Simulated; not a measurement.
## In2Se3 (layers cut from the bulk crystal): band gap by G0W0 on PBE

How far does one-shot GW move the PBE gap of In2Se3 (layers cut from the bulk crystal)?

Method: PBE, then G0W0 on it, plane waves, PAW.

### 1. Starting point

The cell holds 5 atoms: 3 Se and 2 In. Its edges and angles: a = 3.975 Å, b = 3.977 Å, c = 40.000 Å, α = 90.0°, β = 90.0°, γ = 120.0°. It derives from In2Se3. Vacuum lies along c.

The start is a generated structure, not a measured one. At the settings of the band run the largest force is still 0.10 eV/Å. The default PAW set here is soft_2. Its files were made with PBE. The Coulomb interaction is cut off across the vacuum.

### 2. Relaxing the structure

The structure is relaxed first.

This step: DFT, PBE-D3(BJ), plane waves, PAW.

File input.yaml:

```yaml
crystal:
  lattice:
    - [3.9754087609, 0.0, 0.0]
    - [-1.9893100269, 3.4440312671, 0.0]
    - [0.0, 0.0, 40.0]
  atoms:
    - { symbol: Se, position: [0.3353769, 0.6688157, 0.4201861116] }
    - { symbol: In, position: [0.66842672, 0.33527139, 0.4532370457] }
    - { symbol: Se, position: [0.00267088, 0.00266269, 0.5] }
    - { symbol: In, position: [0.33691503, 0.67005398, 0.5467629543] }
    - { symbol: Se, position: [0.66996486, 0.33650968, 0.5798138884] }
  periodic: [true, true, false]
kpoints:
  mp_grid: { grid: [6, 6, 1] }
hamiltonian:
  xc: pbe
  dispersion: d3bj
scf:
  occupations: { method: fermi_dirac, width: 0.02 }
relax:
  f_tol: 0.01
  max_steps: 100
  cell: {}
output:
  write_density: true
  write_potential: true
  elf: true
  volumetric_format: npy
```

The run is started by

```sh
$ dft run input.yaml --threads 3 --pin off --max-ram 92160MiB --backend cuda --events-out ev --progress --plain --runs-dir out --devices 1 --max-vram 13GiB  # rebuilt from the run's record
```

Numbers of over 12 decimals in the logs are rounded to 6 here.

What it wrote:

```text
GPUs: using 1 of 1 available (devices: 1).
Engine: dft, x86_64-unknown-linux-gnu
Pseudopotentials: kind: paw
Pseudopotential: Se, paw, valence charge 16, recommended cutoff 420 eV (normal), Se.paw
Pseudopotential: In, paw, valence charge 13, recommended cutoff 420 eV (normal), In.paw
Functional definition: PBE
  parameter kappa = 0.804
  parameter beta = 0.066725
  exchange = pbe_x(kappa = kappa, mu = beta*pi^2/3)
  correlation = pbe_c(beta = beta)
device memory: the entry about to start is reckoned to put 4.8 GiB on a device that reports 32.1 GiB free (of which the cap on the GPU budget leaves the run 13.0 GiB)
GPU FFT provider: cuFFT
GPU libraries: cuBLAS 13.8.2, cuFFT 12.4.0, cuSOLVER 12.3.4
Crystal: 5 atoms, lattice volume = 547.657 Å³
Basis set: ecut = 420 eV, 10825 PW (Γ), exchange–correlation on 54×54×540 points (8 copies of the dense FFT grid, shifted against one another)
Bands: 45, of which v1, the nominal top of the filled ones, is band 37 counted from 1 (36 counted from 0)
Symmetry: 2 space group operations
Space group: P-1 (ITA 2), of the structure as read, at distance tolerance 8.2e-5 Å
k-points: 20 of 36
Non-local potential: Se, projectors of the file, l = 0: 2, l = 1: 2, l = 2: 3, l = 3: 1
Non-local potential: In, projectors of the file, l = 0: 2, l = 1: 2, l = 2: 2, l = 3: 2
PAW form: soft (Blöchl's): semilocal exchange-correlation on the pseudo side does not see the compensation charge
PAW one-centre angular grid: Se, 590 points (default); XC on 64 Gauss nodes
PAW one-centre angular grid: In, 590 points (default); XC on 64 Gauss nodes
Initial density: superposition of atomic densities (neutral atoms: chi_scale 0, normalization atom), corrected by the library's trained network
Initial wavefunctions: pseudopotential atomic-orbital guess
GPU buffer pool allocated for 196830 grid points (all kernels)
GPU transforms: local potential and band sums: pruned to the plane-wave sphere, on 27×27×270
Functional: x = pbe(κ = 0.804, μ = 0.219515), c = pbe(β = 0.066725)
SCF iter   1: F=—  HF=-27606.679953 eV  |F-HF|=—  |Δ(HF+E_count)|=         —  Δρ=6.21e-4  dr2=2.60e-3  ethr=1.77e-3  ⟨swp⟩=14.8  Hψ=5217  notcnv=0  defer=2
preconditioner: auto → Resta (q_TF=auto, 1.954 Å⁻¹)  ε∞=1.6  [insulator: Δε(μ)=0.520 eV  Ē_g=13.851 eV  σ=0.020 eV  W_gap=1.00  n_scr=78 (ndim 8)  ℏωp=10.5 eV  f_vac=0.753  D(μ)=0.00/eV (n_scr^D=0)  ε∞_Penn≈1.6  vacuum switching on, ρ_ref=1.4e-2 e/Å³]
SCF iter   2: F=—  HF=-27606.679204 eV  |F-HF|=—  |Δ(HF+E_count)|=   7.48e-4  Δρ=3.06e-4  dr2=5.01e-4  ethr=3.52e-6  ⟨swp⟩=4.1  Hψ=2702  notcnv=0  defer=44
SCF iter   3: F=—  HF=-27606.679662 eV  |F-HF|=—  |Δ(HF+E_count)|=   4.58e-4  Δρ=1.06e-4  dr2=1.84e-4  ethr=6.77e-7  ⟨swp⟩=3.0  Hψ=1807  notcnv=0  defer=44
SCF iter   4: F=—  HF=-27606.679651 eV  |F-HF|=—  |Δ(HF+E_count)|=   1.13e-5  Δρ=5.68e-5  dr2=5.51e-5  ethr=2.48e-7  ⟨swp⟩=3.9  Hψ=2055  notcnv=0  defer=44
SCF iter   5: F=—  HF=-27606.679948 eV  |F-HF|=—  |Δ(HF+E_count)|=   2.97e-4  Δρ=2.55e-5  dr2=7.05e-6  ethr=7.45e-8  ⟨swp⟩=2.4  Hψ=1132  notcnv=0  defer=44
SCF iter   6: F=—  HF=-27606.679951 eV  |F-HF|=—  |Δ(HF+E_count)|=   3.78e-6  Δρ=1.00e-5  dr2=7.16e-7  ethr=9.53e-9  ⟨swp⟩=3.5  Hψ=1422  notcnv=0  defer=44
SCF iter   7: F=-27606.679952 eV  HF=-27606.679952 eV  |F-HF|=8.84e-8  |Δ(HF+E_count)|=   8.45e-7  Δρ=2.74e-6  dr2=4.23e-8  ethr=1.35e-10  ⟨swp⟩=11.1  Hψ=8143  notcnv=0
SCF 1 converged in 7 iterations: F = -27606.679952 eV  dr2 = 4.23e-8
  greatest PAW one-centre occupation: 1.000 electrons in one spin orbital (limit 2), on the Se atom at site 4 (counted from 0), in its partial waves of l = 2
relax step   1: F+E_penalty+E_count = -27606.67995230 eV  Δ(F+E_penalty+E_count) = +0.000e0 eV  max|allowed force component| = 2.096e-1 eV/Å  Δτ_max = 0.0000 Å  P = +0.050 N/m  Ω = 547.657 Å³  fix = [c, alpha, beta]  reactions: c +0.000 N/m; alpha +0.000, beta +0.000 N/m/rad  (7 SCF iters, dr2 threshold 1.00e-7 eV, accepted)
[...]
relax step   2: F+E_penalty+E_count = -27606.67653407 eV  Δ(F+E_penalty+E_count) = +3.418e-3 eV  max|allowed force component| = 2.556e-1 eV/Å  Δτ_max = 0.0584 Å  P = -0.450 N/m  Ω = 543.254 Å³  energy of the carried Pulay correction = +2.083e-4 eV  fix = [c, alpha, beta]  (6 SCF iters, dr2 threshold 5.00e-7 eV, rejected (line search))
[...]
relax step   3: F+E_penalty+E_count = -27606.68601479 eV  Δ(F+E_penalty+E_count) = -6.062e-3 eV  max|allowed force component| = 2.681e-3 eV/Å  Δτ_max = 0.0230 Å  P = -0.077 N/m  Ω = 545.015 Å³  energy of the carried Pulay correction = +1.246e-4 eV  fix = [c, alpha, beta]  reactions: c -0.000 N/m; alpha -0.000, beta -0.000 N/m/rad  (10 SCF iters, accepted)
[...]
relax step   4: F+E_penalty+E_count = -27606.68608619 eV  Δ(F+E_penalty+E_count) = -7.140e-5 eV  max|allowed force component| = 6.282e-4 eV/Å  Δτ_max = 0.0020 Å  P = -0.016 N/m  Ω = 544.439 Å³  energy of the carried Pulay correction = +1.519e-4 eV  fix = [c, alpha, beta]  reactions: c +0.000 N/m; alpha -0.000, beta -0.000 N/m/rad  (6 SCF iters, dr2 threshold 6.58e-9 eV, accepted)
[...]
relax step   5: F+E_penalty+E_count = -27606.68592556 eV  Δ(F+E_penalty+E_count) = +1.606e-4 eV  max|allowed force component| = 6.012e-4 eV/Å  Δτ_max = 0.0000 Å  P = -0.016 N/m  Ω = 544.439 Å³  fix = [c, alpha, beta]  reactions: c +0.000 N/m; alpha -0.000, beta -0.000 N/m/rad  stress off target by 1.77e-2 N/m on what of the cell is left free  SCF on the basis re-selected at this cell (its energy is not comparable with the rows above)  (6 SCF iters)
basis re-selected at this cell: Δ(F+E_penalty+E_count) = +1.606e-4 eV, ΔP = +0.000 N/m vs the last step (what re-selecting the basis moved, of the pressure what is left beyond the Pulay correction that the steps carried, after the strain that the cell walked since its last selection, with what the two solves' SCF thresholds leave and, on support functions, any second-order correction that the steps lacked; it is no m [...]
SCF converged after 6 iterations
Free energy (F): -27606.685926 eV
Harris-Foulkes:  -27606.685926 eV  (|F-HF|=1.16e-10)
Internal energy: -27606.685925 eV  (E = F + TS)
E sigma→0 (E₀):  -27606.685925 eV
Entropy (-TS):   -0.000001 eV (-0.000 meV/atom)
Fermi energy:    -5.915788 eV
--- Per-component energies (eV) ---
  E_band       = -2237.990727
  E_kinetic    = 842.083075
  E_local      = -271700.140176  (includes V_loc(G=0)·N_el)
  E_nonlocal   = -1050.810437
  E_hartree    = 135058.855635
  E_xc         = -741.772730
  E_vxc        = -491.448223  (∫ρ·V_xc dr)
  E_paw        = -14047.451387  (= ΣΔE_a)
  E_vpaw       = 44.615363  (= ΣTr[D̂ρ^β])
  E_aug_tail   = -0.001742  (compensation charges beyond the density's cutoff)
  E_ewald      = 124033.941010
  E_disp       = -1.389173  (pairwise vdW)
  E_smearing   = -0.000001  (= −TS)
  E_closure    = -0.000000  (closes the sum)
  Σ components = -27606.685926   (vs F -27606.685926, Δ=0.00e0)
--- Forces (eV/Å), atoms counted from 1 ---
  atom   1  Se     0.00008172     0.00009963     0.00060123
  atom   2  In     0.00012259     0.00011544     0.00038389
  atom   3  Se     0.00000000     0.00000000     0.00000000
  atom   4  In    -0.00012259    -0.00011544    -0.00038389
  atom   5  Se    -0.00008172    -0.00009963    -0.00060123
  max |Σ_I F_I| component: 0.00e0 eV/Å
--- 2D stress c σ (N/m, compression-positive) ---
       -0.014975       0.001175       0.000000
        0.001175      -0.017233       0.000000
        0.000000       0.000000      -0.000000
  P = ½ c Tr σ = -0.0161 N/m
--- Band table (eV; the first three rows and the last of 20) ---
  k-point 0: bands = [... 33 lower, -6.2915, -6.2912, -6.1995, -6.1989, -4.6428, -3.3210, -2.8536, -0.9567, ... 4 higher]
  k-point 1: bands = [... 33 lower, -7.0990, -6.6509, -6.5839, -6.1570, -3.6658, -3.3725, -1.8352, -0.9401, ... 4 higher]
  k-point 2: bands = [... 33 lower, -7.5168, -7.1035, -6.5182, -6.2920, -5.0493, -3.1065, -2.0784, -0.4149, ... 4 higher]
  k-point 19: bands = [... 33 lower, -7.9545, -7.3300, -6.4664, -6.3778, -5.6891, -3.3602, -2.2095, -0.6078, ... 4 higher]
  the weakly bound empty levels are not read free of the cell's end (no_gap_told)
--- Relaxed structure (4 steps of the walk, 3 accepted, 1 SCFs on fresh bases) ---
  F+E_penalty+E_count = -27606.68592556 eV   max|allowed force component| = 6.012e-4 eV/Å   (the final SCF, on the basis selected at the relaxed cell)
  cell:  # Å, volume = 544.4392 Å³
    - [3.964324, 0.000827312, 0]
    - [-1.983046, 3.432954, 0]
    - [0, 0, 40.0]
  atoms:
    - { symbol: Se, position: [0.335921, 0.669266, 0.419575] }
    - { symbol: In, position: [0.669242, 0.335925, 0.453446] }
    - { symbol: Se, position: [0.00267088, 0.00266269, 0.500000] }
    - { symbol: In, position: [0.336099, 0.669400, 0.546554] }
    - { symbol: Se, position: [0.669421, 0.336059, 0.580425] }
```

The job ended after 40 s (1 × NVIDIA H100 80GB HBM3 (shared by 6 runs) with 3 threads of AMD EPYC 7R13 (Zen 3), shared host; peak memory 1.1 GiB).

Relaxation path:

```csv
step,energy less that of the first step (eV),largest force component (eV/Å),volume (Å³)
1,0.0000,0.2096,547.66
2,0.0034,0.2556,543.25
3,-0.0061,0.0027,545.01
4,-0.0061,0.0006,544.44
5*,-0.0060,0.0006,544.44
```

Relaxation steps marked * repeat the geometry before them on a plane-wave basis chosen anew for their cell, so energy and pressure can jump there. Relaxation step 2 was tried and not accepted.

The run keeps the 2 symmetry operations that it works with, so distortions that break them were not tested.

```csv
cell as run,before,after,change
a (Å),3.975,3.964,-0.3 %
b (Å),3.977,3.965,-0.3 %
γ (°),120.01,120.00,-0.0 %
```

The atoms that moved most (Å, along periodic axes as changes of fractional coordinates times the final cell, across vacuum about the mean position):

```csv
atom,dx,dy,dz,length
Se5,-0.001,-0.002,0.024,0.025
Se1,0.001,0.002,-0.024,0.025
In2,0.002,0.002,0.008,0.009
In4,-0.002,-0.002,-0.008,0.009
```

The relaxed structure:

```xyz
5
Lattice="3.9643 0.0008 0.0000 -1.9830 3.4330 0.0000 0.0000 0.0000 40.0000" Properties=species:S:1:pos:R:3
Se    0.0045    2.2978   16.7830
In    1.9869    1.1538   18.1379
Se    0.0053    0.0091   20.0000
In    0.0050    2.2983   21.8621
Se    1.9874    1.1542   23.2170
```

The program's warnings for this run: band table not solved further.

### 3. Bands along the symmetry lines

Levels along a band path and on the mesh show where this functional puts the band edges.

This step: DFT, PBE, plane waves, PAW.

The cell differs from the one that the last finished run ended in (c 40.000 → 36.100 Å).

File input.yaml:

```yaml
crystal:
  lattice:
    - [3.964323945, 0.0008273117, 0.0]
    - [-1.9830464137, 3.4329536581, 0.0]
    - [0.0, 0.0, 36.1]
  atoms:
    - { symbol: Se, position: [0.3359206535, 0.6692659313, 0.4108861016] }
    - { symbol: In, position: [0.669242487, 0.335924984, 0.4484169093] }
    - { symbol: Se, position: [0.002670878, 0.002662688, 0.5] }
    - { symbol: In, position: [0.336099269, 0.669400392, 0.5515830907] }
    - { symbol: Se, position: [0.6694211025, 0.3360594447, 0.5891138984] }
  periodic: [true, true, false]
kpoints:
  mp_grid: { grid: [6, 6, 1] }
  band_path:
    path:
      - [0, 0, 0]
      - [0.5, 0, 0]
      - [0.3333333333333, 0.3333333333333, 0]
      - [0, 0, 0]
    npoints: 10
hamiltonian:
  xc: pbe
scf:
  occupations: { method: fermi_dirac, width: 0.02 }
  n_extra_bands: 5
output:
  eigenvalues: true
  forces: true
  stress: true
  write_density: true
  write_potential: true
  elf: true
  volumetric_format: npy
```

What it wrote:

```text
[...]
GPUs: using 1 of 1 available (devices: 1).
[...]
GPU FFT provider: cuFFT
GPU libraries: cuBLAS 13.8.2, cuFFT 12.4.0, cuSOLVER 12.3.4
Crystal: 5 atoms, lattice volume = 491.356 Å³
Basis set: ecut = 420 eV, 9721 PW (Γ), exchange–correlation on 54×54×486 points (8 copies of the dense FFT grid, shifted against one another)
Bands: 42, of which v1, the nominal top of the filled ones, is band 37 counted from 1 (36 counted from 0)
Symmetry: 2 space group operations
[...]
k-points: 20 of 36
[...]
GPU buffer pool allocated for 177147 grid points (all kernels)
[...]
SCF iter   1: F=—  HF=-27605.297820 eV  |F-HF|=—  |Δ(HF+E_count)|=         —  Δρ=6.59e-4  dr2=2.88e-3  ethr=1.77e-3  ⟨swp⟩=15.7  Hψ=4760  notcnv=0
[...]
SCF iter   7: F=-27605.296772 eV  HF=-27605.296772 eV  |F-HF|=6.76e-8  |Δ(HF+E_count)|=   4.95e-7  Δρ=2.01e-6  dr2=4.86e-8  ethr=1.35e-10  ⟨swp⟩=21.9  Hψ=8092  notcnv=0
SCF 1 converged in 7 iterations: F = -27605.296772 eV  dr2 = 4.86e-8
  Residual-converged pass: ⟨swp⟩=1.2  Hψ=925  notcnv=0  max |occ|·‖R‖ = 7.0e-9 eV (tolerance 1.0e-8 eV)  dr2=4.86e-8  dr2_onsite=6.05e-9  max |Δocc| = 1.9e-14
[...]
NSCF: frozen V_eff on 31 k-points
WARN: The input density's exchange-correlation potential varies sharply where the density is thin. Do not read a vacuum level from v_tot or v_xc, or from such a field of the output density. On a cell that repeats whose density bears no net charge and no dipole along the vacuum's axis use v_es (v_loc + v_h of the components); under efield.dipole_correction with no amplitude use v_es + v_field, which holds any external [...]
SCF converged after 7 iterations
Free energy (F): -27605.296772 eV
[...]
Internal energy: -27605.296771 eV  (E = F + TS)
E sigma→0 (E₀):  -27605.296771 eV
Entropy (-TS):   -0.000001 eV (-0.000 meV/atom)
Fermi energy:    -5.915875 eV
[...]
--- Forces (eV/Å), atoms counted from 1 ---
  atom   1  Se     0.00008014     0.00009752    -0.10146165
  atom   2  In     0.00012395     0.00011741    -0.06623010
  atom   3  Se     0.00000000     0.00000000     0.00000000
  atom   4  In    -0.00012395    -0.00011741     0.06623010
  atom   5  Se    -0.00008014    -0.00009752     0.10146165
  max |Σ_I F_I| component: 1.39e-17 eV/Å
--- 2D stress c σ (N/m, compression-positive) ---
        1.716028       0.001173       0.000000
        0.001173       1.713773       0.000000
        0.000000       0.000000       0.000000
  P = ½ c Tr σ = 1.7149 N/m
--- Band table (eV; the first three rows and the last of 20) ---
  k-point 0: bands = [... 33 lower, -6.2916, -6.2912, -6.1995, -6.1990, -4.6429, -3.3210, -2.8537, -0.9569, ... 1 higher]
  k-point 1: bands = [... 33 lower, -7.0991, -6.6509, -6.5839, -6.1571, -3.6659, -3.3726, -1.8353, -0.9402, ... 1 higher]
  k-point 2: bands = [... 33 lower, -7.5168, -7.1036, -6.5182, -6.2920, -5.0494, -3.1066, -2.0785, -0.4149, ... 1 higher]
  k-point 19: bands = [... 33 lower, -7.9546, -7.3301, -6.4664, -6.3778, -5.6892, -3.3602, -2.2096, -0.6078, ... 1 higher]
```

Wall time 14 s (1 × NVIDIA H100 80GB HBM3 (shared by 6 runs) with 3 threads); peak memory 1.2 GiB.

This step gave:

| Property | Result |
| --- | --- |
| filled bands | 37 |
| gap | 0.4634 eV |
| valence top at | k = (0.150, 0.000, 0.000) |
| conduction bottom at | M |
| least direct gap | 0.6886 eV |
| cell height | 36.1 Å |
| thickness between outer atoms | 6.434 Å |
| ionisation potential (top face) | 6.153 eV |
| electron affinity (top face) | 5.689 eV |

Over mesh and path the gap is 0.463 eV, from k = (0.150, 0.000, 0.000) to k = (0.500, 0.000, 0.000). The least direct gap found is 0.689 eV, at k = (0.500, 0.000, 0.000). The program's warnings for this run: xc potential rough in thin density.

The electronic bands at the labelled points (eV, zero at the top of the highest nominally filled band):

```csv
point,band 34,band 35,band 36,band 37,band 38,band 39,band 40,band 41
Γ,-0.14,-0.14,-0.05,-0.05,1.51,2.83,3.30,5.20
halfway,-1.25,-0.70,-0.42,-0.06,1.84,3.04,4.29,5.70
M,-1.80,-1.18,-0.31,-0.23,0.46,2.79,3.94,5.54
halfway,-1.87,-1.30,-1.02,-0.35,1.42,2.98,4.78,5.35
K,-2.52,-1.08,-1.08,-0.67,2.31,2.31,4.92,6.43
halfway,-1.39,-1.14,-0.75,-0.19,2.36,2.94,4.93,5.29
Γ,-0.14,-0.14,-0.05,-0.05,1.51,2.83,3.30,5.20
```

Electrostatic potential energy in the ca plane at fractional y = 0.336, with atoms of In and Se within 0.2 Å of it. With pseudopotentials it is smooth inside the atoms' cores, unlike the true potential.

Ten even steps from '0' (-36 eV) to '9' (0 eV), each cell a mean:
```
99999999999999999999987545788999988886668999
99999999999999999999874000378999999853335899
99999999999999999999861000058999999734653799
99999999999999999999860000058999999735653799
99999999999999999999873000278999999853334899
99999999999999999999987545788999988876568999
99999999999999999999888888888888887888899999
99999999999999999998888899988788877788999999
99999999999999999998888999988788877778999999
99999999999999999999888888888888887788899999
```
Columns run along c (16.0 Å, from fractional 0.21 to 0.65 of the cell; values clipped at the 3rd and 97th percentile), rows up along a (4.0 Å). Atoms in or near the plane, at fractional coordinates: In at (0.45, 0.67), Se at (0.59, 0.67).

ELF in the ca plane at fractional y = 0.336, with atoms of In and Se within 0.2 Å of it. It is the smooth field of the valence electrons, not physical close to the nuclei.

Values, 6 rows by 16 columns, each cell a mean:
```
0.00 0.00 0.00 0.00 0.00 0.02 0.15 0.31 0.22 0.20 0.29 0.18 0.28 0.71 0.77 0.57
0.00 0.00 0.00 0.00 0.00 0.00 0.02 0.14 0.12 0.14 0.12 0.03 0.36 0.56 0.64 0.75
0.00 0.00 0.00 0.00 0.00 0.00 0.04 0.16 0.15 0.17 0.13 0.05 0.35 0.64 0.72 0.73
0.00 0.00 0.00 0.00 0.00 0.05 0.28 0.46 0.28 0.20 0.41 0.29 0.23 0.62 0.69 0.42
0.00 0.00 0.00 0.00 0.01 0.14 0.55 0.68 0.42 0.21 0.66 0.51 0.18 0.22 0.15 0.04
0.00 0.00 0.00 0.00 0.01 0.11 0.50 0.65 0.39 0.21 0.61 0.47 0.18 0.32 0.31 0.12
```
Columns run along c (16.0 Å, from fractional 0.21 to 0.65 of the cell), rows up along a (4.0 Å). Atoms in or near the plane, at fractional coordinates: In at (0.45, 0.67), Se at (0.59, 0.67).

(Part 1 of 2 ends here.)

[Paths, hosts, dates, memory and timing lines, banners, echoed tables and standing remarks are left out of the program output.]

[Logs are printed without paths, hosts, clocks, repeated set-up lines and the standing remarks that a program may print on its own settings, such as how far it seeks lower states.]

[Runs of the session that timed out or met a known fault of the program may be left out.]

[Cells called generated may have been cut or substituted from an entry of the Crystallography Open Database or the Materials Project.]

[Hosts, paths, dates, database ids (printed as entryN), source tags and the programs' standing remarks are cut or masked in the printed files.]
